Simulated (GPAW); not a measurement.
# Li K ELNES/XANES of LiTiO2 (R3m) from DFT, part 3 of 3

Aim: the near-edge shape at the Li K edge of LiTiO2 (R3m), and what the core hole does to it.

GPAW 26.7.0; X-ray absorption from dipole matrix elements to empty bands, plane-wave PAW LDA.

So far. Step 5 (Spectrum with XCH, Li atom 4): Main maxima below 24 eV (height): 2.5 eV (3.14), 4.2 eV (2.90), 8.1 eV (2.53) and 23.7 eV (0.59).  Step 5 (Spectrum with XCH, Li atom 4): The total-energy difference is 58.28 eV. One term is added: -3.34 eV, since the hole is spin-paired here and a spin-polarised one costs that much less in the free atom (computed apart). The photon energy is then 54.94 eV. The tabulated edge of the element is 54.7 eV.

### Step 7. Spectrum with XCH, Li atom 4

A smaller cell brings the holes closer; here they are 2.9 Å apart.

Changed against the first core-hole run: supercell atoms from 28 to 4; the field's mesh follows (3×3×3 to 8×8×8).

The input, xas.py:

```python
import numpy as np
from ase import Atoms
from ase.parallel import parprint, paropen
from gpaw import GPAW, PW, FermiDirac, Mixer, MixerDif, setup_paths
from gpaw.test import gen
setup_paths.insert(0, '.')
gen('Li', name='fch1s', xcname='LDA', corehole=(1, 0, 1), write_xml=True)
from gpaw.mpi import world
world.barrier()

atoms = Atoms('TiO2Li',
    cell=[[-2.91742563, 0, 0],
     [1.45871281, -2.52656471, 0],
     [1.45871281, 0.84218824, 5.22609084]],
    scaled_positions=[[0.002512, 0.001256, 0.003768],
     [0.822898, 0.411449, 0.234347],
     [0.185294, 0.592647, 0.777941],
     [0.655964, 0.827982, 0.483946]],
    pbc=True)
atoms.calc = calc = GPAW(legacy_gpaw=True, mode=PW(500), xc='LDA', setups={3: 'fch1s'},
    kpts={'size': (8, 8, 8), 'gamma': True}, occupations=FermiDirac(0.1),
    charge=-1, mixer=Mixer(0.1, 5, 50), maxiter=150,
    convergence={'density': 0.0001}, txt='scf.txt')
energy = atoms.get_potential_energy() + calc.get_reference_energy()
ef = calc.get_fermi_level()
out = dict(energy=energy, fermi=ef, forces=atoms.get_forces().tolist())
parprint(f'all-electron energy {energy:.4f} eV, Fermi level {ef:.4f} eV')
ev = np.array([[calc.get_eigenvalues(k, s) for k in range(len(calc.get_ibz_k_points()))] for s in range(calc.get_number_of_spins())])
out['homo'], out['lumo'], out['counts'] = ev[ev < ef].max(), ev[ev > ef].min(), sorted(set((ev < ef).sum((0, 2)).tolist()))
out['filled'] = (ev[:, 0] < ef).sum(1).tolist()

from ase.units import Ha
from gpaw.xas import dipole_matrix_elements
nb = int(calc.get_number_of_electrons() / 2) + 31
top = nb
nscf = calc.fixed_density(kpts={'size': (10, 10, 10), 'gamma': True},
    convergence={'eigenstates': 1.0}, txt='nscf.txt')
nscf.diagonalize_full_hamiltonian(nbands=nb)
cell = atoms.cell.array
ops = [cell.T @ U.T @ np.linalg.inv(cell.T) for U in nscf.wfs.kd.symmetry.op_scc]
E = np.arange(-6, 34, 0.1)
fwhm = np.interp(E, [4, 25], [0.9, 3.5])
Y, X, zero, highest = 0, 0, 1e9, 1e9
for spin in range(nscf.get_number_of_spins()):
    wfs = nscf.wfs
    A = dipole_matrix_elements(wfs.setups[3])
    eps = np.zeros((wfs.kd.nibzkpts, nb))
    d = np.zeros((3, A.shape[1], wfs.kd.nibzkpts, nb), complex)
    for kpt in wfs.kpt_u:
        if kpt.s == spin and 3 in kpt.P_ani:
            eps[kpt.k] = kpt.eps_n * Ha
            d[:, :, kpt.k] = (kpt.weight * wfs.nspins / 2) ** 0.5 * np.inner(A, kpt.P_ani[3])
    world.sum(eps)
    world.sum(d)
    T = np.einsum('amkn,bmkn->abkn', d, d.conj()).real
    T = sum(np.einsum('ai,ijkn,bj->abkn', R, T, R) for R in ops) / len(ops)
    empty = eps > ef
    zero, highest = min(zero, eps[empty].min()), min(highest, eps[:, top - 1].min())
    lines = [(eps, T, empty)] if spin == 0 else lines + [(eps, T, empty)]
for eps, T, empty in lines:
    f = np.einsum('aakn->akn', T).reshape(3, -1)
    x = eps.ravel() - zero
    w = np.interp(x, E, fwhm) / 2.35482
    g = np.exp(-0.5 * ((E[:, None] - x) / w) ** 2) / (w * (2 * np.pi) ** 0.5)
    Y = Y + (f * empty.ravel()) @ g.T
    X = X + (f * ~empty.ravel()) @ g.T
out.update(E=E.round(2).tolist(), xas=Y.tolist(), xes=X.tolist(), zero=zero, valid=highest - zero, nk=len(eps), nb=nb)
for i in range(0, len(E), 10):
    parprint(f'{E[i]:7.2f}', *(f'{v:10.3e}' for v in Y[:, i]))
import json
with paropen('out.json', 'w') as f:
    json.dump(out, f)
```

On the command line:

```bash
$ OMP_NUM_THREADS=1 mpirun -n 4 gpaw python xas.py
```

Numbers of over 12 decimals in the logs are rounded to 6 here.

What it wrote:

```text
Input parameters:
  charge: -1
  convergence: {density: 0.0001}
  kpts: {gamma: True,
         size: (8, 8, 8)}
  maxiter: 150
  mixer: {backend: pulay,
          beta: 0.1,
          method: separate,
          nmaxold: 5,
          weight: 50}
  mode: {ecut: 500.0,
         name: pw}
  occupations: {fixmagmom: False,
                name: fermi-dirac,
                width: 0.1}
  setups: {3: fch1s}

Initialize ...

[...]
*p    :     0.626952
*d    :     0.000000
--------------------------------

Diagonalizing with gridspacing h=0.050

state   all-electron     PAW
-------------------------------
2s:      -0.451969    -0.451984
2p:      -0.373048    -0.373160
*d:                   -0.093511
*f:                   -0.020693
-------------------------------
all-electron energy -27401.9876 eV, Fermi level 9.6810 eV
[...]
32.00  9.411e-04  9.405e-04  9.770e-04
  33.00  8.314e-04  8.299e-04  7.508e-04
[key lines of the parts left out:]
Converged after 20 iterations.
Dipole moment: (-0.272977, -1.471809, -0.580466) |e|*Ang
Free energy:    -40.040432
Fermi level: 9.68103
```

Run time: 9 min. Hardware: 4 MPI ranks of Arm Neoverse N1, shared host; peak memory 0.5 GiB; 36 min of CPU time.

These settings depart from the first run's and aren't meant as converged.

Against the first run the r.m.s. difference is 89 %. Another feature, at 5.7 eV (5.04), becomes the highest below 16 eV; the one at 2.5 eV (3.14) is now at 3.0 eV (1.36).

```
E (eV)  first run  this run
  -2.0       0.00      0.00
  -0.5       0.02      0.09
   1.0       0.27      1.09
   2.5       3.14      1.00
   4.0       2.74      1.39
   5.5       1.56      4.90
   7.0       1.33      1.44
   8.5       2.37      0.57
  10.0       1.01      0.33
  11.5       0.46      0.44
  13.0       0.30      0.36
  14.5       0.18      0.29
  16.0       0.19      0.34
  17.5       0.29      0.37
  19.0       0.36      0.42
  20.5       0.44      0.52
  22.0       0.53      0.60
  23.5       0.59      0.59
  25.0       0.56      0.61
  26.5       0.49      0.63
  28.0       0.50      0.55
  29.5       0.52      0.45
```

### Step 8. Reference energy of the supercell

The cell and mesh change for the next run, so it gets a reference energy of its own.

The input, scf.py:

```python
import numpy as np
from ase import Atoms
from ase.parallel import parprint, paropen
from gpaw import GPAW, PW, FermiDirac, Mixer, MixerDif, setup_paths
from gpaw.test import gen
setup_paths.insert(0, '.')
gen('Li', name='nch1s', xcname='LDA', corehole=(1, 0, 0), write_xml=True)
from gpaw.mpi import world
world.barrier()

atoms = Atoms('Ti7O14Li7',
    cell=[[4.37613844, -0.84218824, -5.22609084],
     [-2.91742563, -3.36875294, -5.22609084],
     [-1.45871281, 4.21094118, -5.22609084]],
    scaled_positions=[[0.998744, 0.998744, 0.998744],
     [0.14160114, 0.57017257, 0.28445829],
     [0.57017257, 0.28445829, 0.14160114],
     [0.28445829, 0.14160114, 0.57017257],
     [0.71302971, 0.85588686, 0.42731543],
     [0.42731543, 0.71302971, 0.85588686],
     [0.85588686, 0.42731543, 0.71302971],
     [0.588551, 0.588551, 0.588551],
     [0.73140814, 0.15997957, 0.87426529],
     [0.15997957, 0.87426529, 0.73140814],
     [0.87426529, 0.73140814, 0.15997957],
     [0.30283671, 0.44569386, 0.01712243],
     [0.01712243, 0.30283671, 0.44569386],
     [0.44569386, 0.01712243, 0.30283671],
     [0.407353, 0.407353, 0.407353],
     [0.55021014, 0.97878157, 0.69306729],
     [0.97878157, 0.69306729, 0.55021014],
     [0.69306729, 0.55021014, 0.97878157],
     [0.12163871, 0.26449586, 0.83592443],
     [0.83592443, 0.12163871, 0.26449586],
     [0.26449586, 0.83592443, 0.12163871],
     [0.172018, 0.172018, 0.172018],
     [0.31487514, 0.74344657, 0.45773229],
     [0.74344657, 0.45773229, 0.31487514],
     [0.45773229, 0.31487514, 0.74344657],
     [0.88630371, 0.02916086, 0.60058943],
     [0.60058943, 0.88630371, 0.02916086],
     [0.02916086, 0.60058943, 0.88630371]],
    pbc=True)
atoms.calc = calc = GPAW(legacy_gpaw=True, mode=PW(500), xc='LDA', setups={21: 'nch1s'},
    kpts={'size': (1, 1, 1), 'gamma': True}, occupations=FermiDirac(0.1),
    charge=0, mixer=Mixer(0.1, 5, 50), maxiter=150,
    convergence={'density': 0.0001}, txt='scf.txt')
energy = atoms.get_potential_energy() + calc.get_reference_energy()
ef = calc.get_fermi_level()
out = dict(energy=energy, fermi=ef, forces=atoms.get_forces().tolist())
parprint(f'all-electron energy {energy:.4f} eV, Fermi level {ef:.4f} eV')
ev = np.array([[calc.get_eigenvalues(k, s) for k in range(len(calc.get_ibz_k_points()))] for s in range(calc.get_number_of_spins())])
out['homo'], out['lumo'], out['counts'] = ev[ev < ef].max(), ev[ev > ef].min(), sorted(set((ev < ef).sum((0, 2)).tolist()))
out['filled'] = (ev[:, 0] < ef).sum(1).tolist()
import json
with paropen('out.json', 'w') as f:
    json.dump(out, f)
```

On the command line:

```bash
$ OMP_NUM_THREADS=1 mpirun -n 4 gpaw python scf.py
```

What it wrote:

```text
Input parameters:
  convergence: {density: 0.0001}
  kpts: {gamma: True,
         size: (1, 1, 1)}
  maxiter: 150
  mixer: {backend: pulay,
          beta: 0.1,
          method: separate,
          nmaxold: 5,
          weight: 50}
  mode: {ecut: 500.0,
         name: pw}
  occupations: {fixmagmom: False,
                name: fermi-dirac,
                width: 0.1}
  setups: {21: nch1s}

Initialize ...

[...]
2s(1) :    -0.105610     0.995217
*s    :     0.894390
2p(0) :    -0.041382     0.995581
*p    :     0.958618
*d    :     0.000000
--------------------------------

Diagonalizing with gridspacing h=0.050

state   all-electron     PAW
-------------------------------
2s:      -0.105610    -0.105589
2p:      -0.041382    -0.041286
*d:                    0.026692
*f:                    0.061621
-------------------------------
all-electron energy -192221.9667 eV, Fermi level 7.5749 eV
[key lines of the parts left out:]
Converged after 26 iterations.
Dipole moment: (0.000012, 0.000000, -0.731853) |e|*Ang
Free energy:   -216.788122
Fermi level: 7.57487
```

It took 21 s on 4 MPI ranks; peak memory 0.26 GiB; 83 s of CPU time.

The run finished; it serves as a test, and its numbers are not taken as the result.

### Step 9. Spectrum with XCH, Li atom 4

This attempt departs from the first core-hole run: k mesh of the field to 1×1×1.

Changes to xas.py since step 7:

```diff
@@ -10,13 +10,37 @@
 
-atoms = Atoms('TiO2Li',
-    cell=[[-2.91742563, 0, 0],
-     [1.45871281, -2.52656471, 0],
-     [1.45871281, 0.84218824, 5.22609084]],
-    scaled_positions=[[0.002512, 0.001256, 0.003768],
-     [0.822898, 0.411449, 0.234347],
-     [0.185294, 0.592647, 0.777941],
-     [0.655964, 0.827982, 0.483946]],
+atoms = Atoms('Ti7O14Li7',
+    cell=[[4.37613844, -0.84218824, -5.22609084],
+     [-2.91742563, -3.36875294, -5.22609084],
+     [-1.45871281, 4.21094118, -5.22609084]],
+    scaled_positions=[[0.998744, 0.998744, 0.998744],
+     [0.14160114, 0.57017257, 0.28445829],
+     [0.57017257, 0.28445829, 0.14160114],
+     [0.28445829, 0.14160114, 0.57017257],
+     [0.71302971, 0.85588686, 0.42731543],
+     [0.42731543, 0.71302971, 0.85588686],
+     [0.85588686, 0.42731543, 0.71302971],
+     [0.588551, 0.588551, 0.588551],
+     [0.73140814, 0.15997957, 0.87426529],
+     [0.15997957, 0.87426529, 0.73140814],
+     [0.87426529, 0.73140814, 0.15997957],
+     [0.30283671, 0.44569386, 0.01712243],
+     [0.01712243, 0.30283671, 0.44569386],
+     [0.44569386, 0.01712243, 0.30283671],
+     [0.407353, 0.407353, 0.407353],
+     [0.55021014, 0.97878157, 0.69306729],
+     [0.97878157, 0.69306729, 0.55021014],
+     [0.69306729, 0.55021014, 0.97878157],
+     [0.12163871, 0.26449586, 0.83592443],
+     [0.83592443, 0.12163871, 0.26449586],
+     [0.26449586, 0.83592443, 0.12163871],
+     [0.172018, 0.172018, 0.172018],
+     [0.31487514, 0.74344657, 0.45773229],
+     [0.74344657, 0.45773229, 0.31487514],
+     [0.45773229, 0.31487514, 0.74344657],
+     [0.88630371, 0.02916086, 0.60058943],
+     [0.60058943, 0.88630371, 0.02916086],
+     [0.02916086, 0.60058943, 0.88630371]],
     pbc=True)
-atoms.calc = calc = GPAW(legacy_gpaw=True, mode=PW(500), xc='LDA', setups={3: 'fch1s'},
-    kpts={'size': (8, 8, 8), 'gamma': True}, occupations=FermiDirac(0.1),
+atoms.calc = calc = GPAW(legacy_gpaw=True, mode=PW(500), xc='LDA', setups={21: 'fch1s'},
+    kpts={'size': (1, 1, 1), 'gamma': True}, occupations=FermiDirac(0.1),
     charge=-1, mixer=Mixer(0.1, 5, 50), maxiter=150,
@@ -33,7 +57,6 @@
 from gpaw.xas import dipole_matrix_elements
-nb = int(calc.get_number_of_electrons() / 2) + 31
-top = nb
-nscf = calc.fixed_density(kpts={'size': (10, 10, 10), 'gamma': True},
-    convergence={'eigenstates': 1.0}, txt='nscf.txt')
-nscf.diagonalize_full_hamiltonian(nbands=nb)
+nb = int(calc.get_number_of_electrons() / 2) + 198
+top, nb = nb, nb + 8 + nb // 12
+nscf = calc.fixed_density(kpts={'size': (3, 3, 3), 'gamma': True}, nbands=nb,
+    convergence={'bands': top, 'eigenstates': 1e-5}, maxiter=60, txt='nscf.txt')
 cell = atoms.cell.array
@@ -45,3 +68,3 @@
     wfs = nscf.wfs
-    A = dipole_matrix_elements(wfs.setups[3])
+    A = dipole_matrix_elements(wfs.setups[21])
     eps = np.zeros((wfs.kd.nibzkpts, nb))
@@ -49,5 +72,5 @@
     for kpt in wfs.kpt_u:
-        if kpt.s == spin and 3 in kpt.P_ani:
+        if kpt.s == spin and 21 in kpt.P_ani:
             eps[kpt.k] = kpt.eps_n * Ha
-            d[:, :, kpt.k] = (kpt.weight * wfs.nspins / 2) ** 0.5 * np.inner(A, kpt.P_ani[3])
+            d[:, :, kpt.k] = (kpt.weight * wfs.nspins / 2) ** 0.5 * np.inner(A, kpt.P_ani[21])
     world.sum(eps)
```

On the command line:

```bash
$ OMP_NUM_THREADS=1 mpirun -n 4 gpaw python xas.py
```

What it wrote:

```text
Input parameters:
  charge: -1
  convergence: {density: 0.0001}
  kpts: {gamma: True,
         size: (1, 1, 1)}
  maxiter: 150
  mixer: {backend: pulay,
          beta: 0.1,
          method: separate,
          nmaxold: 5,
          weight: 50}
  mode: {ecut: 500.0,
         name: pw}
  occupations: {fixmagmom: False,
                name: fermi-dirac,
                width: 0.1}
  setups: {21: fch1s}

Initialize ...

[...]
2s:      -0.451969    -0.451984
2p:      -0.373048    -0.373160
*d:                   -0.093511
*f:                   -0.020693
-------------------------------
all-electron energy -192163.8382 eV, Fermi level 7.8442 eV
  -6.00  1.724e-58  1.724e-58  2.023e-58
  -5.00  4.112e-42  4.113e-42  4.768e-42
  -4.00  1.054e-28  1.054e-28  1.205e-28
  -3.00  2.917e-18  2.917e-18  3.288e-18
[...]
32.00  1.286e-03  1.285e-03  1.492e-03
  33.00  1.210e-03  1.210e-03  1.159e-03
[key lines of the parts left out:]
Converged after 24 iterations.
Dipole moment: (-0.000001, -0.000002, 1.006386) |e|*Ang
Free energy:   -226.004250
Fermi level: 7.84424
```

Elapsed: 8.4 min, on 4 MPI ranks; peak memory 0.63 GiB.

The run finished. A setting was moved off its sound value on purpose, so it serves as a test and not as the result.

The fault put into the input: the field is made at the zone centre alone.

This run also has another mesh (3×3×3 against 4×4×4), so the 8 % r.m.s. difference can't be laid on the changed setting alone. Another feature, at 4.3 eV (2.99), becomes the highest below 16 eV; the one at 2.5 eV (3.14) is now at 2.6 eV (2.94).

```
E (eV)  first run  this run
  -2.0       0.00      0.00
  -0.5       0.02      0.02
   1.0       0.27      0.23
   2.5       3.14      2.85
   4.0       2.74      2.67
   5.5       1.56      1.70
   7.0       1.33      1.23
   8.5       2.37      2.47
  10.0       1.01      1.14
  11.5       0.46      0.50
  13.0       0.30      0.31
  14.5       0.18      0.19
  16.0       0.19      0.19
  17.5       0.29      0.29
  19.0       0.36      0.36
  20.5       0.44      0.43
  22.0       0.53      0.52
  23.5       0.59      0.59
  25.0       0.56      0.56
  26.5       0.49      0.50
  28.0       0.50      0.51
  29.5       0.52      0.53
  31.0       0.48      0.49
```

### Step 10. With and without the hole

Both curves are counted from their own zero, so only the shift of weight within the empty states shows.

```
E (eV)  no hole   XCH
  -2.0     0.00  0.00
  -1.0     0.00  0.00
   0.0     0.03  0.09
   1.0     0.05  0.27
   2.0     0.05  1.73
   3.0     0.44  2.22
   4.0     0.15  2.74
   5.0     0.79  2.02
   6.0     1.30  1.06
   7.0     0.40  1.33
   8.0     0.69  2.52
   9.0     1.02  1.93
  10.0     1.82  1.01
  11.0     2.40  0.59
  12.0     3.29  0.38
  13.0     2.89  0.30
  14.0     1.75  0.21
  15.0     0.83  0.17
  16.0     0.47  0.19
  17.0     0.41  0.26
  18.0     0.45  0.32
  19.0     0.47  0.36
  20.0     0.47  0.41
  21.0     0.47  0.47
  22.0     0.49  0.53
  23.0     0.53  0.58
  24.0     0.59  0.59
  25.0     0.62  0.56
  26.0     0.61  0.51
  27.0     0.55  0.48
  28.0     0.50  0.50
  29.0     0.50  0.52
  30.0     0.53  0.52
  31.0     0.54  0.48
  32.0     0.54  0.44
```

With each curve scaled to its own mean, the area from −2 to 6 eV with the hole is 9.7 against 2.3, and the centre of weight from −1 to 20 eV moves by -4.3 eV: the hole pulls the absorber's empty states down.

### Step 11. Outcome

```yaml
absorber_and_edge: Li K, atom 4 of the ground-state input (counted from 1)
surroundings: 3 O at 2.13 Å and 3 O at 2.28 Å (distorted trigonal prismatic, site symmetry 3m)
highest_intensity_below_16_ev: 2.5 eV above the zero, height 3.14
photon_energy_of_the_zero_with_the_added_terms: 54.9 eV (raw 58.3 eV; LDA puts this hole about 1 eV below PBE, itself good to a few eV)
```

The Li K edge of atom 4, with 3 O at 2.13 Å and 3 O at 2.28 Å (distorted trigonal prismatic, site symmetry 3m), has its highest intensity of the first 16 eV at 2.5 eV above the zero, near 57 eV in photon energy (LDA puts this hole about 1 eV below PBE, itself good to a few eV), 3.1 times the mean level of the first 20 eV (Gaussian full width 0.9 eV up to 4 eV, rising linearly to 3.5 eV at 25 eV). With each curve scaled to its own mean, the area from −2 to 6 eV with the hole is 9.7 against 2.3, and the centre of weight from −1 to 20 eV moves by -4.3 eV: the hole pulls the absorber's empty states down. A cell with holes 2.9 Å apart changes the curve by 89 % r.m.s. (72 % after the best shift). At the Li K edge of atom 4 polarisation matters most near 5.2 eV, where the curves differ by 4.4 on this scale. 1 further run of this session is left out of this account as redundant. The primitive cell holds an odd number of electrons, so a spin-paired run has to come out metallic; that is right for a metal, but some such compounds are magnetic or distorted insulators. The mesh is coarse (0.26 Å⁻¹ between points), so small maxima may be mesh ripples. The structure is a computed Materials Project entry and may be a hypothetical form.

[Banner, clock and machine lines of the logs are left out without a mark of their own.]

[Logs are printed without paths, hosts, clocks, repeated set-up lines and the standing remarks that a program may print on its own settings, such as how far it seeks lower states.]

[Hosts, paths, dates, database ids (printed as entryN), source tags and the programs' standing remarks are cut or masked in the printed files.]

[Lists of maxima count a maximum above −3 eV only where it reaches 4 % of the highest in the window and stands out from its surroundings by 2 % of it (1.5 % where it reaches 55 %); shoulders and weaker maxima are passed over, and of the rest the first, up to two pre-edge ones and the few strongest are named.]
